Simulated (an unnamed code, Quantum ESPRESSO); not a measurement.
# WN2 (P-6m2): zone-centre phonons, part 2 of 3

Wanted: the vibrations of WN2 (P-6m2) at Γ, by two programs.

Quantum ESPRESSO 7.5; DFT LDA, scalar-relativistic, plane waves, PseudoDojo norm-conserving pseudopotentials.

So far. Step 2 (A probe with smearing): A gap of 1.3 eV opens on this mesh, so the crystal is taken as an insulator; the start stands at -14 GPa. Step 4 (Self-consistent run for the response): The cell stands at -0.24 GPa, close enough for stiff modes, while soft ones can move. The relaxed cell has a = 2.874, c = 3.869 Å (conventional setting).

## Step 5: Zone-centre response

At q = 0 one unit cell holds all displacements; symmetry groups them into irreducible representations that are solved one by one. The response to a field gives ε∞ and the Born charges, which polar modes need.

Input file ph.in:

```
phonons
 &inputph
    prefix='x',
    outdir='./tmp',
    fildyn='g.dyn',
    tr2_ph=1.0d-18,
    epsil=.true.,
 /
0.000000000 0.000000000 0.000000000
```

Started as:

```console
$ OMP_NUM_THREADS=1 mpirun -n 4 ph.x -nk 4 -in ph.in > ph.out
```

What it wrote:

```text
[banners, grids, parts of the stress and lines that vanish by symmetry left out]
[banner, memory and clock lines left out]
Program PHONON v.7.5

     ./tmp/x.save/

     IMPORTANT: XC functional enforced from input :
     Exchange-correlation= PW
                           (   1   4   0   0   0   0   0)
     Any further DFT definition will be discarded
     Please, verify this is what you really want

     G-vector sticks info

     Reading collected, re-writing distributed wavefunctions in ./tmp/

     Number and degeneracy of irreps per q-point
       N         xq(1)         xq(2)         xq(3)   N irreps
       1   0.000000000   0.000000000   0.000000000       6
        1   2   2   1   1   2

     Calculation of q =    0.0000000   0.0000000   0.0000000

     phonons

     bravais-lattice index     =            4
     lattice parameter (alat)  =       5.4312  a.u.
     unit-cell volume          =     186.7755 (a.u.)^3
     number of atoms/cell      =            3
     number of atomic types    =            2
     kinetic-energy cut-off    =      72.0000  Ry
     charge density cut-off    =     288.0000  Ry
     convergence threshold     =      1.0E-18
     beta                      =       0.7000
     number of iterations used =            4
     Exchange-correlation= PW
                           (   1   4   0   0   0   0   0)

     celldm(1)=    5.43123  celldm(2)=    0.00000  celldm(3)=    1.34615
     celldm(4)=    0.00000  celldm(5)=    0.00000  celldm(6)=    0.00000

     crystal axes: (cart. coord. in units of alat)
               a(1) = (  1.0000  0.0000  0.0000 )
               a(2) = ( -0.5000  0.8660  0.0000 )
               a(3) = (  0.0000  0.0000  1.3462 )

     reciprocal axes: (cart. coord. in units 2 pi/alat)
               b(1) = (  1.0000  0.5774 -0.0000 )
               b(2) = (  0.0000  1.1547  0.0000 )
               b(3) = (  0.0000 -0.0000  0.7429 )

     Atoms inside the unit cell:

     Cartesian axes

     site n.  atom      mass           positions (alat units)
        1  W     183.8400   tau(    1) = (    0.50000    0.28868    0.67308  )
        2  N      14.0070   tau(    2) = (    0.00000    0.00000    1.10208  )
        3  N      14.0070   tau(    3) = (    0.00000    0.00000    0.24407  )

     Computing dynamical matrix for
                    q = (   0.0000000   0.0000000   0.0000000 )

     13 Sym.Ops. (with q -> -q+G )

     G cutoff =  215.1938  (  15453 G-vectors)     FFT grid: ( 30, 30, 40)
     number of k points=    48
                       cart. coord. in units 2pi/alat
        k(    1) = (   0.0000000   0.0000000   0.0000000), wk =   0.0041152
        k(    2) = (   0.0000000   0.0000000   0.1238097), wk =   0.0082305
        k(    3) = (   0.0000000   0.0000000   0.2476194), wk =   0.0082305
        [... further k-points left out ...]

     PseudoPot. # 1 for W  read from file:
     ./pseudo/W.upf
     Pseudo is Norm-conserving + core correction, Zval = 14.0
     Using radial grid of 1380 points,  8 beta functions with:
                l(1) =   0
                l(2) =   0
                l(3) =   1
                l(4) =   1
                l(5) =   2
                l(6) =   2
                l(7) =   3
                l(8) =   3

     PseudoPot. # 2 for N  read from file:
     ./pseudo/N.upf
     Pseudo is Norm-conserving + core correction, Zval =  5.0
     Using radial grid of 1058 points,  4 beta functions with:
                l(1) =   0
                l(2) =   0
                l(3) =   1
                l(4) =   1

     Mode symmetry, D_3h (-62m) point group:

     Electric field:
     Dielectric constant
     Born effective charges as d Force / d E

     Atomic displacements:
     There are    6 irreducible representations

     Representation     1      1 modes -  To be done

     Representation     2      2 modes -  To be done

     Representation     3      2 modes -  To be done

     Representation     4      1 modes -  To be done

     Representation     5      1 modes -  To be done

     Representation     6      2 modes -  To be done

     Alpha used in Ewald sum =   2.8000

     Electric Fields Calculation

      thresh= 1.000E-02 alpha_mix =  0.700 |ddv_scf|^2 =  1.855E-06

      thresh= 1.362E-04 alpha_mix =  0.700 |ddv_scf|^2 =  3.781E-06

      thresh= 1.944E-04 alpha_mix =  0.700 |ddv_scf|^2 =  3.146E-08

      thresh= 1.774E-05 alpha_mix =  0.700 |ddv_scf|^2 =  2.405E-10

      thresh= 1.551E-06 alpha_mix =  0.700 |ddv_scf|^2 =  8.096E-12

      thresh= 2.845E-07 alpha_mix =  0.700 |ddv_scf|^2 =  3.136E-13

      thresh= 5.600E-08 alpha_mix =  0.700 |ddv_scf|^2 =  4.223E-15

      thresh= 6.499E-09 alpha_mix =  0.700 |ddv_scf|^2 =  9.722E-17

      thresh= 9.860E-10 alpha_mix =  0.700 |ddv_scf|^2 =  1.961E-18

      thresh= 1.400E-10 alpha_mix =  0.700 |ddv_scf|^2 =  5.284E-20

     End of electric fields calculation

          Dielectric constant in cartesian axis

          (      14.255113289       0.000000000       0.000000000 )
          (      -0.000000000      14.255113289       0.000000000 )
          (       0.000000000       0.000000000      10.701521856 )

          Effective charges (d Force / dE) in cartesian axis without acoustic sum rule applied (asr)

           atom    1  W     Mean Z*:        0.15930
      Ex  (        0.43701       -0.00000        0.00000 )
      Ey  (       -0.00000        0.43701        0.00000 )
      Ez  (       -0.00000        0.00000       -0.39613 )
           atom    2  N     Mean Z*:       -0.07850
      Ex  (       -0.21658       -0.00000       -0.00000 )
      Ey  (        0.00000       -0.21658        0.00000 )
      Ez  (       -0.00000        0.00000        0.19766 )
           atom    3  N     Mean Z*:       -0.07850
      Ex  (       -0.21658        0.00000        0.00000 )
      Ey  (        0.00000       -0.21658       -0.00000 )
      Ez  (        0.00000        0.00000        0.19766 )

          Effective charges Sum: Mean:        0.00229
              0.00385       -0.00000       -0.00000
             -0.00000        0.00385        0.00000
             -0.00000        0.00000       -0.00082

          Effective charges (d Force / dE) in cartesian axis with asr applied:
           atom    1  W     Mean Z*:        0.15854
      E*x (        0.43573       -0.00000        0.00000 )
      E*y (       -0.00000        0.43573        0.00000 )
      E*z (       -0.00000        0.00000       -0.39586 )
           atom    2  N     Mean Z*:       -0.07927
      E*x (       -0.21787        0.00000       -0.00000 )
      E*y (        0.00000       -0.21787        0.00000 )
      E*z (       -0.00000       -0.00000        0.19793 )
           atom    3  N     Mean Z*:       -0.07927
      E*x (       -0.21787        0.00000        0.00000 )
      E*y (        0.00000       -0.21787       -0.00000 )
      E*z (        0.00000       -0.00000        0.19793 )

     Representation #   1 mode #   1

     Self-consistent Calculation

      thresh= 1.000E-02 alpha_mix =  0.700 |ddv_scf|^2 =  7.492E-05

      thresh= 8.656E-04 alpha_mix =  0.700 |ddv_scf|^2 =  1.900E-04

      thresh= 1.379E-03 alpha_mix =  0.700 |ddv_scf|^2 =  2.876E-06

      thresh= 1.696E-04 alpha_mix =  0.700 |ddv_scf|^2 =  4.979E-09

[...]
End of self-consistent calculation

     Convergence has been achieved

     Representation #   2 modes #   2   3

     Self-consistent Calculation

[...]
End of self-consistent calculation

     Convergence has been achieved

     Representation #   3 modes #   4   5

     Self-consistent Calculation

[...]
End of self-consistent calculation

     Convergence has been achieved

     Representation #   4 mode #   6

     Self-consistent Calculation

[...]
End of self-consistent calculation

     Convergence has been achieved

     Representation #   5 mode #   7

     Self-consistent Calculation

[...]
End of self-consistent calculation

     Convergence has been achieved

     Representation #   6 modes #   8   9

     Self-consistent Calculation

      thresh= 1.000E-02 alpha_mix =  0.700 |ddv_scf|^2 =  5.445E-07

      thresh= 7.379E-05 alpha_mix =  0.700 |ddv_scf|^2 =  2.471E-09

      thresh= 4.971E-06 alpha_mix =  0.700 |ddv_scf|^2 =  1.529E-10

      thresh= 1.237E-06 alpha_mix =  0.700 |ddv_scf|^2 =  4.806E-13

      thresh= 6.932E-08 alpha_mix =  0.700 |ddv_scf|^2 =  1.828E-15

      thresh= 4.276E-09 alpha_mix =  0.700 |ddv_scf|^2 =  3.208E-17

      thresh= 5.664E-10 alpha_mix =  0.700 |ddv_scf|^2 =  1.042E-19

     End of self-consistent calculation

     Convergence has been achieved

     Number of q in the star =    1
     List of q in the star:
          1   0.000000000   0.000000000   0.000000000

          Dielectric constant in cartesian axis

          (      14.255113289       0.000000000       0.000000000 )
          (      -0.000000000      14.255113289       0.000000000 )
          (       0.000000000       0.000000000      10.701521856 )

          Effective charges (d Force / dE) in cartesian axis without acoustic sum rule applied (asr)

           atom    1  W     Mean Z*:        0.15930
      Ex  (        0.43701       -0.00000        0.00000 )
      Ey  (       -0.00000        0.43701        0.00000 )
      Ez  (       -0.00000        0.00000       -0.39613 )
           atom    2  N     Mean Z*:       -0.07850
      Ex  (       -0.21658       -0.00000       -0.00000 )
      Ey  (        0.00000       -0.21658        0.00000 )
      Ez  (       -0.00000        0.00000        0.19766 )
           atom    3  N     Mean Z*:       -0.07850
      Ex  (       -0.21658        0.00000        0.00000 )
      Ey  (        0.00000       -0.21658       -0.00000 )
      Ez  (        0.00000        0.00000        0.19766 )

          Effective charges Sum: Mean:        0.00229
              0.00385       -0.00000       -0.00000
             -0.00000        0.00385        0.00000
             -0.00000        0.00000       -0.00082

          Effective charges (d Force / dE) in cartesian axis with asr applied:
           atom    1  W     Mean Z*:        0.15854
      E*x (        0.43573       -0.00000        0.00000 )
      E*y (       -0.00000        0.43573        0.00000 )
      E*z (       -0.00000        0.00000       -0.39586 )
           atom    2  N     Mean Z*:       -0.07927
      E*x (       -0.21787        0.00000       -0.00000 )
      E*y (        0.00000       -0.21787        0.00000 )
      E*z (       -0.00000       -0.00000        0.19793 )
           atom    3  N     Mean Z*:       -0.07927
      E*x (       -0.21787        0.00000        0.00000 )
      E*y (        0.00000       -0.21787       -0.00000 )
      E*z (        0.00000       -0.00000        0.19793 )

     Diagonalizing the dynamical matrix

     q = (    0.000000000   0.000000000   0.000000000 )

 **************************************************************************
     freq (    1) =      -0.005441 [THz] =      -0.181480 [cm-1]
     freq (    2) =       0.033039 [THz] =       1.102050 [cm-1]
     freq (    3) =       0.033039 [THz] =       1.102050 [cm-1]
     freq (    4) =      17.279172 [THz] =     576.371152 [cm-1]
     freq (    5) =      17.279172 [THz] =     576.371152 [cm-1]
     freq (    6) =      19.478792 [THz] =     649.742576 [cm-1]
     freq (    7) =      19.478792 [THz] =     649.742576 [cm-1]
     freq (    8) =      22.916953 [THz] =     764.427255 [cm-1]
     freq (    9) =      33.674812 [THz] =    1123.270805 [cm-1]
 **************************************************************************

     Mode symmetry, D_3h (-62m) point group:

     freq (   1-   1) =         -0.2  [cm-1]   --> A''2            I
     freq (   2-   3) =          1.1  [cm-1]   --> E'              I+R
     freq (   4-   5) =        576.4  [cm-1]   --> E'              I+R
     freq (   6-   7) =        649.7  [cm-1]   --> E''             R
     freq (   8-   8) =        764.4  [cm-1]   --> A''2            I
     freq (   9-   9) =       1123.3  [cm-1]   --> A'_1            R
```

Read from the output:

```
miss of the charge sum rule                                       : 0.003850 e
largest acoustic frequency at the zone centre before the sum rule : 1.1 cm⁻¹
highest optical zone-centre mode (no LO-TO term)                  : 1123 cm⁻¹
lowest optical zone-centre mode                                   : 576.4 cm⁻¹
mean high-frequency dielectric constant                           : 13.07
largest Born charge in size (third of the trace)                  : 0.1593 e
```

Born charge (rows field, columns displacement), before the sum rule (e), principal values of the symmetric part by kind of site:

```tsv
atom	atoms with these values	low	middle	high	mean
W1	1	-0.3961	0.4370	0.4370	0.1593
N2	2	-0.2166	-0.2166	0.1977	-0.0785
```

In full for W1:

```
 0.4370  0.0000  0.0000
 0.0000  0.4370  0.0000
 0.0000  0.0000 -0.3961
```

High-frequency dielectric tensor:

```
14.26  0.00  0.00
 0.00 14.26  0.00
 0.00  0.00 10.70
```

The acoustic modes at Γ come out as far as 1.1 cm⁻¹ from zero, where they should vanish, a small numerical error; the Born charges miss their sum rule by 0.0039 e, which is good.

## Step 6: Zone-centre analysis

A rigid shift of the crystal must cost nothing, but grids and finite bases break this; the acoustic sum rule is imposed before the matrix is diagonalised again. With Born charges the intensities follow, and the static dielectric tensor.

Input file dynmat.in:

```
 &input
    fildyn='g.dyn',
    asr='simple',
    fileig='dynmat.eig',
    lperm=.true.,
 /
```

Started as:

```console
$ dynmat.x -in dynmat.in > dynmat.out
```

What it wrote:

```text
[banner, memory and clock lines left out]
Program DYNMAT v.7.5

     Reading Dynamical Matrix from file g.dyn
     ...Force constants read
     ...epsilon and Z* read
     A direction for q was not specified:TO-LO splitting will be absent

     Polarizability (A^3 units)
     multiply by 0.199063 for Clausius-Mossotti correction
        29.194228   -0.000000    0.000000
         0.000000   29.194228    0.000000
         0.000000    0.000000   21.367485

     IR activities are in (D/A)^2/amu units

# mode   [cm-1]    [THz]      IR
    1     -0.00   -0.0000    0.0000
    2      0.00    0.0000    0.0000
    3      0.00    0.0000    0.0000
    4    576.37   17.2790    0.1802
    5    576.37   17.2790    0.1802
    6    649.74   19.4786    0.0000
    7    649.74   19.4786    0.0000
    8    764.43   22.9169    0.1487
    9   1123.27   33.6748    0.0000

Electronic dielectric permittivity tensor (relative, adimensional)
        14.255113   -0.000000    0.000000
         0.000000   14.255113    0.000000
         0.000000    0.000000   10.701522

 ... with zone-center polar mode contributions
        14.296912   -0.000000   -0.000000
        -0.000000   14.296912    0.000000
        -0.000000    0.000000   10.721134

[end of the log left out, with the tail of the file of modes that dynmat.x writes under the same name]
```

Numbers from this step:

```yaml
mean_static_dielectric_constant: 13.10
```

Unit eigenvectors of the mass-weighted matrix after the sum rule; no LO-TO term. The modes at Γ (shares of kinetic energy by element, %):

```tsv
mode	frequency (cm⁻¹)	symmetry	W %	N %
1	0.0	acoustic	87	13
2	0.0	acoustic	87	13
3	0.0	acoustic	87	13
4	576.4	E'	13	87
5	576.4	E'	13	87
6	649.7	E''	0	100
7	649.7	E''	0	100
8	764.4	A''2	13	87
9	1123.3	A'1	0	100
```

Displacements in mode 5 (576.4 cm⁻¹), the largest set to 1:
```
W1   0.05 -0.15  0.00
N2  -0.32  1.00  0.00
N3  -0.32  1.00  0.00
```

Displacements in mode 9 (1123.3 cm⁻¹), the largest set to 1:
```
W1   0.00  0.00  0.00
N2   0.00  0.00  1.00
N3   0.00  0.00 -1.00
```

Degenerate modes summed, no LO-TO term. Lines of the infrared spectrum (strongest = 100):

```tsv
position (cm⁻¹)	lines merged	label	IR intensity, relative
576	2	E'	100
650	2	E''	0.0
764	1	A''2	41
1123	1	A'1	0.0
```

Static dielectric tensor (ions relaxed, fixed cell):

```
14.30  0.00  0.00
 0.00 14.30  0.00
 0.00  0.00 10.72
```

The rule moves no optical mode by more than 0.1 cm⁻¹.

## Step 7: Sum rules set otherwise (asr no)

Without the rule the raw error of the acoustic modes shows.

Input file dynmat.in:

```
 &input
    fildyn='g.dyn',
    asr='no',
    fileig='dynmat.eig',
    lperm=.true.,
 /
```

Started as:

```console
$ dynmat.x -in dynmat.in > dynmat.out
```

What it wrote:

```text
[banner, memory and clock lines left out]
Program DYNMAT v.7.5

     Reading Dynamical Matrix from file g.dyn
     ...Force constants read
     ...epsilon and Z* read
     A direction for q was not specified:TO-LO splitting will be absent

     Polarizability (A^3 units)
     multiply by 0.199063 for Clausius-Mossotti correction
        29.194228   -0.000000    0.000000
         0.000000   29.194228    0.000000
         0.000000    0.000000   21.367485

     IR activities are in (D/A)^2/amu units

# mode   [cm-1]    [THz]      IR
    1     -0.19   -0.0056    0.0000
    2      1.10    0.0331    0.0000
    3      1.10    0.0331    0.0000
    4    576.37   17.2792    0.1785
    5    576.37   17.2792    0.1785
    6    649.74   19.4788    0.0000
    7    649.74   19.4788    0.0000
    8    764.43   22.9170    0.1484
    9   1123.27   33.6748    0.0000

Electronic dielectric permittivity tensor (relative, adimensional)
        14.255113   -0.000000    0.000000
         0.000000   14.255113    0.000000
         0.000000    0.000000   10.701522

 ... with zone-center polar mode contributions
        14.296518   -0.000000    0.000000
        -0.000000   14.296518   -0.000000
         0.000000   -0.000000   10.721091

[end of the log left out, with the tail of the file of modes that dynmat.x writes under the same name]
```

Zone-centre frequencies as printed; negative means imaginary. Modes:

```tsv
mode	frequency (cm⁻¹)
1	-0.19
2	1.1
3	1.1
4	576.4
5	576.4
6	649.7
7	649.7
8	764.4
9	1123
```

Against the first rule no mode moves by more than 1.2 cm⁻¹.

## Step 8: Sum rules set otherwise: a sum rule for molecules or wires on a crystal

This rule also removes rotations, which suits molecules and not a crystal; it is tried to see the harm.

Input file dynmat.in:

```
 &input
    fildyn='g.dyn',
    asr='zero-dim',
    fileig='dynmat.eig',
    lperm=.true.,
 /
```

Started as:

```console
$ dynmat.x -in dynmat.in > dynmat.out
```

What it wrote:

```text
[banner, memory and clock lines left out]
Program DYNMAT v.7.5

     Reading Dynamical Matrix from file g.dyn
     ...Force constants read
     ...epsilon and Z* read
     Acoustic Sum Rule: || Z*(ASR) - Z*(orig)|| =    6.109741E-01
     Acoustic Sum Rule: ||dyn(ASR) - dyn(orig)||=    1.569578E+00
     A direction for q was not specified:TO-LO splitting will be absent

     Polarizability (A^3 units)
     multiply by 0.199063 for Clausius-Mossotti correction
        29.194228   -0.000000    0.000000
         0.000000   29.194228    0.000000
         0.000000    0.000000   21.367485

     IR activities are in (D/A)^2/amu units

# mode   [cm-1]    [THz]      IR
    1     -0.00   -0.0000    0.0000
    2     -0.00   -0.0000    0.0000
    3     -0.00   -0.0000    0.0000
    4      0.00    0.0000    0.0000
    5      0.00    0.0000    0.0000
    6      0.00    0.0000    0.0000
    7    576.37   17.2791    0.1802
    8    825.94   24.7612    0.1487
    9   1123.27   33.6748    0.0000

Electronic dielectric permittivity tensor (relative, adimensional)
        14.255113   -0.000000    0.000000
         0.000000   14.255113    0.000000
         0.000000    0.000000   10.701522

 ... with zone-center polar mode contributions
        14.286462    0.018099    0.000000
         0.018099   14.265563    0.000000
         0.000000    0.000000   10.718320

[end of the log left out, with the tail of the file of modes that dynmat.x writes under the same name]
```

The run ended normally, but on settings that are not sound.

The fault: a sum rule for molecules or wires on a crystal; 3 optical modes are projected out to zero frequency, as if they were rotations.

For a crystal the rule has to be 'simple' or 'crystal'.

Zone-centre frequencies as printed; negative means imaginary. Modes:

```tsv
mode	frequency (cm⁻¹)
1	0
2	0
3	0
4	0
5	0
6	0
7	576.4
8	825.9
9	1123
```

(Continued in part 3 of 3.)

[Host names and launcher messages were left out of these logs when they were recorded.]

[Logs are printed without paths, hosts, clocks, repeated set-up lines and the standing remarks that a program may print on its own settings, such as how far it seeks lower states.]

[Hosts, paths, dates, database ids (printed as entryN), source tags and the programs' standing remarks are cut or masked in the printed files.]
